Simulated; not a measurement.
## BAs under biaxial strain, [001] free

How do the gap, the valleys and the masses of BAs change in a film strained to its substrate, grown along [001]? The cell was relaxed beforehand at this level; its volume lies 0.3 % over that of the starting entry.

Main program and level: unnamed code; DFT r2SCAN, spin-orbit coupling, plane waves, PAW; PAW set soft_1.

## Step 1: Starting point

The structure is cubic, space group F-43m (No. 216). Conventional cell: a = 4.782 Å, b = 4.782 Å, c = 4.782 Å, α = 90.00°, β = 90.00°, γ = 90.00°. Nearest to B lie 4 As at 2.07 Å. Nearest to As lie 4 B at 2.07 Å. Farther neighbours are not listed.

## Step 2: Tight relaxation

The runs that follow take small differences, which need a base closer to rest than an ordinary relaxation gives.

File input.yaml:

```yaml
crystal:
  lattice:
    - [0.0, 2.3912138753, 2.3912138753]
    - [2.3912138753, 0.0, 2.3912138753]
    - [2.3912138753, 2.3912138753, 0.0]
  atoms:
    - { symbol: B, position: [0.0, 0.0, 0.0] }
    - { symbol: As, position: [0.75, 0.75, 0.75] }
kpoints:
  mp_grid: { grid: [8, 8, 8] }
hamiltonian:
  xc: r2scan
  pseudopotentials: { kind: paw_fr, paw: { folder: soft_1 } }
scf:
  occupations: { method: fixed }
output:
  forces: true
  stress: true
  eigenvalues: true
magnetization:
  noncollinear: true
  spin_orbit: true
relax:
  adjacent_minimum: "off"
  f_tol: 0.001
  max_steps: 60
  cell: { stress_tol: 0.01 }
```

Launch:

```
> dft run input.yaml --threads 4 --pin off --max-ram 9216MiB --backend cpu --events-out ev --progress --plain --runs-dir out
```

Numbers of over 12 decimals in the logs are rounded to 6 here.

The log of the run:

```text
Engine: dft, x86_64-unknown-linux-gnu
Pseudopotentials: kind: paw_fr
Pseudopotential: B, paw, valence charge 3, recommended cutoff 500 eV (meta_gga), soft_1/B.paw
Pseudopotential: As, paw, valence charge 15, recommended cutoff 500 eV (meta_gga), soft_1/As.paw
Functional definition: r2SCAN
  parameter k0 = 0.174
  parameter k1 = 0.065
  parameter a1 = 4.9479
[...]
F+E_penalty+E_count = -5018.34356147 eV   max|allowed force component| = 2.125e-16 eV/Å   (the final SCF, on the basis selected at the relaxed cell)
  cell:  # Å, volume = 27.3455 Å³
    - [0.0, 2.3912138753, 2.3912138753]
    - [2.3912138753, 0.0, 2.3912138753]
    - [2.3912138753, 2.3912138753, 0.0]
  atoms:
    - { symbol: B, position: [0.0, 0.0, 0.0] }
    - { symbol: As, position: [0.75, 0.75, 0.75] }
[key lines of the parts left out:]
SCF converged after 5 iterations
Magnetization: |M| = 0.0000 μB,  M = (+0.0000, +0.0000, +0.0000) μB
Free energy (F): -5018.343561 eV
Fermi energy:    10.626505 eV
P = ⅓ Tr σ = 0.0011 GPa (0.011 kbar)
```

Wall time 19 s (4 threads of Intel Xeon at 2.50GHz (Skylake/Cascade Lake), shared host); peak memory 0.55 GiB; 53 s of CPU time.

Little changed from the start: no atom moved by 0.005 Å and no cell edge by 0.1 %.

Numbers from this step:

- free energy: -5018.3436 eV
- pressure: 0.001100 GPa
- energy per atom: -2509.1718 eV
- volume per atom: 13.67 Å³/atom
- VBM k: 0, 0, 0
- CBM k: 0, 0.375, 0.375
- gap on the ground-state mesh: 1.318 eV
- direct gap on the ground-state mesh: 3.237 eV

## Step 3: Cell, strain +0 %

A self-consistent run at this geometry gives its density, potential and energy.

The unstrained member of the series.

input.yaml, as its differences from that of step 2:

```diff
@@ -14,3 +14,3 @@
 scf:
-  occupations: { method: fixed }
+  occupations: { method: gaussian, width: 0.02 }
 output:
@@ -22,6 +22 @@
   spin_orbit: true
-relax:
-  adjacent_minimum: "off"
-  f_tol: 0.001
-  max_steps: 60
-  cell: { stress_tol: 0.01 }
```

The log of the run:

```text
[...]
Crystal: 2 atoms, lattice volume = 27.345 Å³
Basis set: ecut = 500 eV, 725 PW (Γ), exchange–correlation on 100×100×100 points (64 copies of the dense FFT grid, shifted against one another)
Bands: 26, of which v1, the nominal top of the filled ones, is band 18 counted from 1 (17 counted from 0)
[...]
k-point 1: bands = [... 14 lower, 10.0242, 10.0242, 10.1598, 10.1615, 14.1943, 14.1943, 14.5557, 14.5557, ... 4 higher]
  k-point 2: bands = [... 14 lower, 9.2658, 9.2658, 9.4064, 9.4085, 13.8898, 13.8898, 15.4076, 15.4076, ... 4 higher]
  k-point 28: bands = [... 14 lower, 4.7646, 4.9057, 5.1439, 5.1608, 16.2579, 16.2654, 17.0007, 17.0029, ... 4 higher]
[key lines of the parts left out:]
SCF converged after 8 iterations
Magnetization: |M| = 0.0000 μB,  M = (+0.0000, +0.0000, +0.0000) μB
Free energy (F): -5018.343561 eV
Fermi energy:    11.285308 eV
P = ⅓ Tr σ = 0.0011 GPa (0.011 kbar)
```

It took 8.9 s on 4 threads; peak memory 0.53 GiB.

The pressure is 0.00 GPa.

The run ends at a pressure of 0.00 GPa.

## Step 4: Band edges, strain +0 %

The curvature is taken from levels at small steps around each extremum, in 13 directions and at two step lengths.

input.yaml, the sections that differ from step 3:

```yaml
scf:
  occupations: { method: gaussian, width: 0.01 }
  n_extra_bands: 16
output:
  eigenvalues: true
  eigenstates:
    kpoints:
      - [0.0, 0.3965997, 0.3965997]
      - [0.0, 0.399644288, 0.399644288]
      - [0.003044588, 0.3965997, 0.399644288]
      - [0.003044588, 0.399644288, 0.3965997]
      - [0.002152849, 0.398752549, 0.400905398]
      - [-0.002152849, 0.398752549, 0.3965997]
      - [0.002152849, 0.400905398, 0.398752549]
      - [-0.002152849, 0.3965997, 0.398752549]
      [... 98 more points cut here ...]
checkpoint:
  read: start.run
  write: ck
  compress: false
  write_wavefunctions: false
  write_every: 100000
# crystal, kpoints, hamiltonian, magnetization: as in step 3
```

The log of the run:

```text
[...]
Crystal: 2 atoms, lattice volume = 27.345 Å³
Basis set: ecut = 500 eV, 725 PW (Γ), exchange–correlation on 100×100×100 points (64 copies of the dense FFT grid, shifted against one another)
Bands: 34, of which v1, the nominal top of the filled ones, is band 18 counted from 1 (17 counted from 0)
Symmetry: 24 space group operations + 24 with time reversal
[...]
k-point 0: bands = [... 14 lower, 10.6265, 10.6265, 10.6265, 10.6265, 13.8637, 13.8637, 14.0633, 14.0633, ... 12 higher]
  k-point 1: bands = [... 14 lower, 10.0242, 10.0242, 10.1598, 10.1615, 14.1943, 14.1943, 14.5557, 14.5557, ... 12 higher]
  k-point 2: bands = [... 14 lower, 9.2658, 9.2658, 9.4064, 9.4085, 13.8898, 13.8898, 15.4076, 15.4076, ... 12 higher]
  k-point 28: bands = [... 14 lower, 4.7646, 4.9057, 5.1439, 5.1608, 16.2579, 16.2654, 17.0007, 17.0029, ... 12 higher]
[key lines of the parts left out:]
SCF converged after 2 iterations
Magnetization: |M| = 0.0000 μB,  M = (+0.0000, +0.0000, +0.0000) μB
Free energy (F): -5018.343561 eV
Fermi energy:    11.285432 eV
```

It took 19 s on 4 threads; peak memory 0.53 GiB; 67 s of CPU time.

Principal masses from central differences at 0.008 and 0.03 1/Å; none where several bands meet, where no mass tensor could be fitted or where the gap at the point is too small for a parabola. Band extrema:

```
      band  point  k1      k2      k3  valleys in the zone  degeneracy  E - E_VBM (eV)  direct gap there (eV)  m1 (m_e)  m2 (m_e)  m3 (m_e)  DOS mass of one valley (m_e)  conductivity mass (m_e)  non-parabolicity (1/eV)
conduction    Γ-X   0  0.3966  0.3966                    6           2           1.306                  5.354     0.209     0.209      1.07                         0.359                    0.285                        -
   valence      Γ   0       0       0                    1           4               0                  3.237         -         -         -                             -                        -                        -
```

The gap is 1.306 eV.

## Step 5: Cell, strain -0.5 %

The strain in the plane is imposed. The free axis is adjusted in a few runs until its stress vanishes, with the ions relaxed where symmetry leaves them free; the last run is shown.

The cell differs from the one that the last finished run ended in (c 3.382 → 3.365 Å, γ 60.0 → 59.8°; other edges change by under 0.2 %).

input.yaml, the sections that differ from step 4:

```yaml
crystal:
  lattice:
    - [0.0, 2.3792578059, 2.3967392235]
    - [2.3792578059, 0.0, 2.3967392235]
    - [2.3792578059, 2.3792578059, 0.0]
  atoms:
    - { symbol: B, position: [0.0, 0.0, 0.0] }
    - { symbol: As, position: [0.75, 0.75, 0.75] }
scf:
  occupations: { method: gaussian, width: 0.02 }
output:
  forces: true
  stress: true
  eigenvalues: true
# kpoints, hamiltonian, magnetization: as in step 4
# checkpoint: removed
```

The log of the run:

```text
[...]
Crystal: 2 atoms, lattice volume = 27.135 Å³
Basis set: ecut = 500 eV, 701 PW (Γ), exchange–correlation on 100×100×100 points (64 copies of the dense FFT grid, shifted against one another)
Bands: 26, of which v1, the nominal top of the filled ones, is band 18 counted from 1 (17 counted from 0)
Symmetry: 8 space group operations + 8 with time reversal
[...]
k-point 1: bands = [... 14 lower, 10.1339, 10.1381, 10.2829, 10.2841, 14.3345, 14.3486, 14.6852, 14.6972, ... 4 higher]
  k-point 2: bands = [... 14 lower, 9.3682, 9.3693, 9.5269, 9.5288, 14.0488, 14.0522, 15.5450, 15.5474, ... 4 higher]
  k-point 58: bands = [... 14 lower, 6.3301, 6.3301, 6.4618, 6.4618, 12.3452, 12.3452, 12.4385, 12.4385, ... 4 higher]
[key lines of the parts left out:]
SCF converged after 8 iterations
Magnetization: |M| = 0.0000 μB,  M = (+0.0000, +0.0000, +0.0000) μB
Free energy (F): -5018.342154 eV
Fermi energy:    11.398531 eV
P = ⅓ Tr σ = 1.1081 GPa (11.081 kbar)
```

Wall time 11 s (4 threads); peak memory 0.58 GiB; 37 s of CPU time.

With a free strain of +0.23 %, built into this cell, the stress on the free axis is gone.

## Step 6: Band edges, strain -0.5 %

input.yaml, the sections that differ from step 5:

```yaml
scf:
  occupations: { method: gaussian, width: 0.01 }
  n_extra_bands: 16
output:
  eigenvalues: true
  eigenstates:
    kpoints:
      - [0.0, 0.397252042, 0.397252042]
      - [0.0, 0.400281407, 0.400281407]
      - [0.003029365, 0.397252042, 0.400281407]
      - [0.003051623, 0.400303665, 0.397252042]
      - [0.002142085, 0.399394126, 0.401536211]
      - [-0.002142085, 0.399394126, 0.397252042]
      - [0.002157823, 0.40155195, 0.399394126]
      - [-0.002157823, 0.397236303, 0.399394126]
      [... 151 more points cut here ...]
checkpoint:
  read: start.run
  write: ck
  compress: false
  write_wavefunctions: false
  write_every: 100000
# crystal, kpoints, hamiltonian, magnetization: as in step 5
```

The log of the run:

```text
[...]
Crystal: 2 atoms, lattice volume = 27.135 Å³
Basis set: ecut = 500 eV, 701 PW (Γ), exchange–correlation on 100×100×100 points (64 copies of the dense FFT grid, shifted against one another)
Bands: 34, of which v1, the nominal top of the filled ones, is band 18 counted from 1 (17 counted from 0)
Symmetry: 8 space group operations + 8 with time reversal
[...]
k-point 0: bands = [... 14 lower, 10.7289, 10.7289, 10.7729, 10.7729, 13.9900, 13.9900, 14.1771, 14.1771, ... 12 higher]
  k-point 1: bands = [... 14 lower, 10.1339, 10.1381, 10.2829, 10.2841, 14.3345, 14.3486, 14.6852, 14.6972, ... 12 higher]
  k-point 2: bands = [... 14 lower, 9.3682, 9.3693, 9.5269, 9.5288, 14.0488, 14.0522, 15.5450, 15.5474, ... 12 higher]
  k-point 58: bands = [... 14 lower, 6.3301, 6.3301, 6.4618, 6.4618, 12.3452, 12.3452, 12.4385, 12.4385, ... 12 higher]
[key lines of the parts left out:]
SCF converged after 2 iterations
Magnetization: |M| = 0.0000 μB,  M = (+0.0000, +0.0000, +0.0000) μB
Free energy (F): -5018.342154 eV
Fermi energy:    11.398695 eV
```

The job ended after 27 s (4 threads; peak memory 0.59 GiB; 1.7 min of CPU time).

Principal masses from central differences at 0.008 and 0.03 1/Å; none where several bands meet, where no mass tensor could be fitted or where the gap at the point is too small for a parabola. Band extrema:

```
      band  point      k1      k2      k3  valleys in the zone  degeneracy  E - E_VBM (eV)  direct gap there (eV)  m1 (m_e)  m2 (m_e)  m3 (m_e)  DOS mass of one valley (m_e)  conductivity mass (m_e)  non-parabolicity (1/eV)
conduction    Γ-X       0  0.3973  0.3973                    4           2            1.24                  5.365     0.208     0.209      1.06                         0.359                    0.285                        -
conduction    Γ-X  0.3974  0.3974       0                    2           2           1.341                  5.403     0.208     0.208      1.08                          0.36                    0.284                        -
   valence      Γ       0       0       0                    1           2               0                  3.217     0.215     0.215     0.216                         0.216                    0.216                        -
```

The gap is 1.240 eV, -67 meV against the first member of the series.

## Step 7: Cell, strain +0.5 %

The cell differs from the one that the last finished run ended in (a 3.377 → 3.386 Å, b 3.377 → 3.386 Å, c 3.365 → 3.399 Å, α 60.1 → 59.9°, β 60.1 → 59.9°, γ 59.8 → 60.2°).

input.yaml, the sections that differ from step 6:

```yaml
crystal:
  lattice:
    - [0.0, 2.4031699447, 2.3856885271]
    - [2.4031699447, 0.0, 2.3856885271]
    - [2.4031699447, 2.4031699447, 0.0]
  atoms:
    - { symbol: B, position: [0.0, 0.0, 0.0] }
    - { symbol: As, position: [0.75, 0.75, 0.75] }
scf:
  occupations: { method: gaussian, width: 0.02 }
output:
  forces: true
  stress: true
  eigenvalues: true
# kpoints, hamiltonian, magnetization: as in step 6
# checkpoint: removed
```

The log of the run:

```text
[...]
Crystal: 2 atoms, lattice volume = 27.556 Å³
Basis set: ecut = 500 eV, 725 PW (Γ), exchange–correlation on 100×100×100 points (64 copies of the dense FFT grid, shifted against one another)
Bands: 26, of which v1, the nominal top of the filled ones, is band 18 counted from 1 (17 counted from 0)
Symmetry: 8 space group operations + 8 with time reversal
[...]
k-point 1: bands = [... 14 lower, 9.9023, 9.9049, 10.0505, 10.0515, 14.0363, 14.0488, 14.4166, 14.4288, ... 4 higher]
  k-point 2: bands = [... 14 lower, 9.1475, 9.1480, 9.3050, 9.3067, 13.7249, 13.7279, 15.2715, 15.2733, ... 4 higher]
  k-point 58: bands = [... 14 lower, 6.0617, 6.0617, 6.1922, 6.1922, 12.0062, 12.0062, 12.0810, 12.0810, ... 4 higher]
[key lines of the parts left out:]
SCF converged after 8 iterations
Magnetization: |M| = 0.0000 μB,  M = (+0.0000, +0.0000, +0.0000) μB
Free energy (F): -5018.342188 eV
Fermi energy:    11.151306 eV
P = ⅓ Tr σ = -1.0644 GPa (-10.644 kbar)
```

The job ended after 12 s (4 threads; peak memory 0.58 GiB; 39 s of CPU time).

With a free strain of -0.23 %, built into this cell, the stress on the free axis is gone.

## Step 8: Band edges, strain +0.5 %

input.yaml, the sections that differ from step 7:

```yaml
scf:
  occupations: { method: gaussian, width: 0.01 }
  n_extra_bands: 16
output:
  eigenvalues: true
  eigenstates:
    kpoints:
      - [0.0, 0.396735521, 0.396735521]
      - [0.0, 0.399795332, 0.399795332]
      - [0.003059811, 0.396735521, 0.399795332]
      - [0.003037553, 0.399773074, 0.396735521]
      - [0.002163613, 0.398899134, 0.401062747]
      - [-0.002163613, 0.398899134, 0.396735521]
      - [0.002147874, 0.401047008, 0.398899134]
      - [-0.002147874, 0.39675126, 0.398899134]
      [... 151 more points cut here ...]
checkpoint:
  read: start.run
  write: ck
  compress: false
  write_wavefunctions: false
  write_every: 100000
# crystal, kpoints, hamiltonian, magnetization: as in step 7
```

The log of the run:

```text
[...]
Crystal: 2 atoms, lattice volume = 27.556 Å³
Basis set: ecut = 500 eV, 725 PW (Γ), exchange–correlation on 100×100×100 points (64 copies of the dense FFT grid, shifted against one another)
Bands: 34, of which v1, the nominal top of the filled ones, is band 18 counted from 1 (17 counted from 0)
Symmetry: 8 space group operations + 8 with time reversal
[...]
k-point 0: bands = [... 14 lower, 10.4826, 10.4826, 10.5369, 10.5369, 13.7341, 13.7341, 13.9212, 13.9212, ... 12 higher]
  k-point 1: bands = [... 14 lower, 9.9023, 9.9049, 10.0505, 10.0515, 14.0363, 14.0488, 14.4166, 14.4288, ... 12 higher]
  k-point 2: bands = [... 14 lower, 9.1475, 9.1480, 9.3050, 9.3067, 13.7249, 13.7279, 15.2715, 15.2733, ... 12 higher]
  k-point 58: bands = [... 14 lower, 6.0617, 6.0617, 6.1922, 6.1922, 12.0062, 12.0062, 12.0810, 12.0810, ... 12 higher]
[key lines of the parts left out:]
SCF converged after 2 iterations
Magnetization: |M| = 0.0000 μB,  M = (+0.0000, +0.0000, +0.0000) μB
Free energy (F): -5018.342188 eV
Fermi energy:    11.151390 eV
```

Run time: 26 s. Hardware: 4 threads; peak memory 0.59 GiB.

Principal masses from central differences at 0.008 and 0.03 1/Å; none where several bands meet, where no mass tensor could be fitted or where the gap at the point is too small for a parabola. Band extrema:

```
      band  point      k1      k2      k3  valleys in the zone  degeneracy  E - E_VBM (eV)  direct gap there (eV)  m1 (m_e)  m2 (m_e)  m3 (m_e)  DOS mass of one valley (m_e)  conductivity mass (m_e)  non-parabolicity (1/eV)
conduction    Γ-X       0  0.3967  0.3967                    4           2           1.318                  5.336     0.208     0.209      1.07                          0.36                    0.285                        -
conduction    Γ-X  0.3965  0.3965       0                    2           2           1.218                  5.308     0.209     0.209      1.06                         0.359                    0.286                        -
   valence      Γ       0       0       0                    1           2               0                  3.197     0.212     0.215     0.215                         0.214                    0.214                        -
```

The gap is 1.218 eV, -89 meV against the first member of the series.

## Step 9: Cell, strain -1 %

The cell differs from the one that the last finished run ended in (a 3.386 → 3.373 Å, b 3.386 → 3.373 Å, c 3.399 → 3.348 Å, α 59.9 → 60.2°, β 59.9 → 60.2°, γ 60.2 → 59.5°).

input.yaml, the sections that differ from step 8:

```yaml
crystal:
  lattice:
    - [0.0, 2.3673017365, 2.4022645717]
    - [2.3673017365, 0.0, 2.4022645717]
    - [2.3673017365, 2.3673017365, 0.0]
  atoms:
    - { symbol: B, position: [0.0, 0.0, 0.0] }
    - { symbol: As, position: [0.75, 0.75, 0.75] }
scf:
  occupations: { method: gaussian, width: 0.02 }
output:
  forces: true
  stress: true
  eigenvalues: true
# kpoints, hamiltonian, magnetization: as in step 8
# checkpoint: removed
```

The log of the run:

```text
[...]
Crystal: 2 atoms, lattice volume = 26.925 Å³
Basis set: ecut = 500 eV, 685 PW (Γ), exchange–correlation on 100×100×100 points (64 copies of the dense FFT grid, shifted against one another)
Bands: 26, of which v1, the nominal top of the filled ones, is band 18 counted from 1 (17 counted from 0)
Symmetry: 8 space group operations + 8 with time reversal
[...]
k-point 1: bands = [... 14 lower, 10.2362, 10.2451, 10.4178, 10.4181, 14.4697, 14.4981, 14.8172, 14.8379, ... 4 higher]
  k-point 2: bands = [... 14 lower, 9.4586, 9.4611, 9.6631, 9.6646, 14.2044, 14.2115, 15.6863, 15.6916, ... 4 higher]
  k-point 58: bands = [... 14 lower, 6.4683, 6.4683, 6.6006, 6.6006, 12.5185, 12.5185, 12.6225, 12.6225, ... 4 higher]
[key lines of the parts left out:]
SCF converged after 8 iterations
Magnetization: |M| = 0.0000 μB,  M = (+0.0000, +0.0000, +0.0000) μB
Free energy (F): -5018.337871 eV
Fermi energy:    11.513946 eV
P = ⅓ Tr σ = 2.2580 GPa (22.580 kbar)
```

Elapsed: 11 s, on 4 threads; peak memory 0.57 GiB; 38 s of CPU time.

With a free strain of +0.46 %, built into this cell, the stress on the free axis is gone.

[end of part 1 of 3]

[Launcher and loader lines and one remark on files are left out of these logs.]

[Logs are printed without paths, hosts, clocks, repeated set-up lines and the standing remarks that a program may print on its own settings, such as how far it seeks lower states.]

[Hosts, paths, dates, database ids (printed as entryN), source tags and the programs' standing remarks are cut or masked in the printed files.]
